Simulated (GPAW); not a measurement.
Two runs on H6PbCBr3N (Pm).

```
H Pb C Br N
1.0
     6.03853    0.00000    0.00000
     0.00000    6.05968    0.00000
    -0.00768    0.00000    6.12817
H Pb C Br N
6 1 1 3 1
Direct
  0.21826 0.86210 0.96819
  0.17779 0.00000 0.19864
  0.82510 0.85194 0.06162
  0.86934 0.00000 0.81171
  0.82510 0.14806 0.06162
  0.21826 0.13790 0.96819
  0.47527 0.50000 0.47799
  0.89731 0.00000 0.98852
  0.43003 0.50000 0.97275
  0.43485 0.00000 0.51271
  0.96654 0.50000 0.44074
  0.14061 0.00000 0.03247
```

The cell and positions are those that the Materials Project relaxed with its own functionals (PBE, PBE+U or r2SCAN), kept fixed. Spin-orbit coupling is left out unless a run names it.

The first (GPAW, G0W0 on LDA, PAW, 2×2×2 mesh, 350 bands, screening to 78 eV, Godby-Needs plasmon pole) moved the gap on the mesh from 1.90 eV to 3.06 eV.

What gap does the second give (GPAW, one-shot HSE06 on LDA, PAW, 2×2×2 mesh, static)?

2.84 eV, that is −0.23 eV from the first. A hybrid holds a fixed share of exchange, and no screening is computed.

The 2×2×2 mesh is coarse for this cell, which bears on the long-range parts of exchange and screening.

Measured cost of this study's runs, whether or not they are used above (GPAW, H6PbCBr3N, 12 atoms, cutoff 600 eV), all on 8 MPI ranks of AMD EPYC 7R43 (Zen 3), shared host:

| run | level | k-mesh | bands | screening cutoff | frequencies | wall time |
| --- | --- | --- | --- | --- | --- | --- |
| SCF | LDA | 4×4×4 | – | – | – | 78 s |
| states at fixed density | LDA | 2×2×2 | 764 | – | – | 4.5 min |
| G0W0 | LDA | 2×2×2 | 350 | 78 eV | plasmon pole | 76 s |
| hybrid levels | HSE06 on LDA | 2×2×2 | – | – | – | 5.5 s |

Each time is that of one step. Some steps read the files of earlier runs, which need not all be listed here.

[Paths, hosts, dates, memory and timing lines, banners, echoed tables and standing remarks are left out of the program output.]

[Logs are printed without paths, hosts, clocks, repeated set-up lines and the standing remarks that a program may print on its own settings, such as how far it seeks lower states.]

[Runs of the session that timed out or met a known fault of the program may be left out.]

[Hosts, paths, dates, database ids (printed as entryN), source tags and the programs' standing remarks are cut or masked in the printed files.]
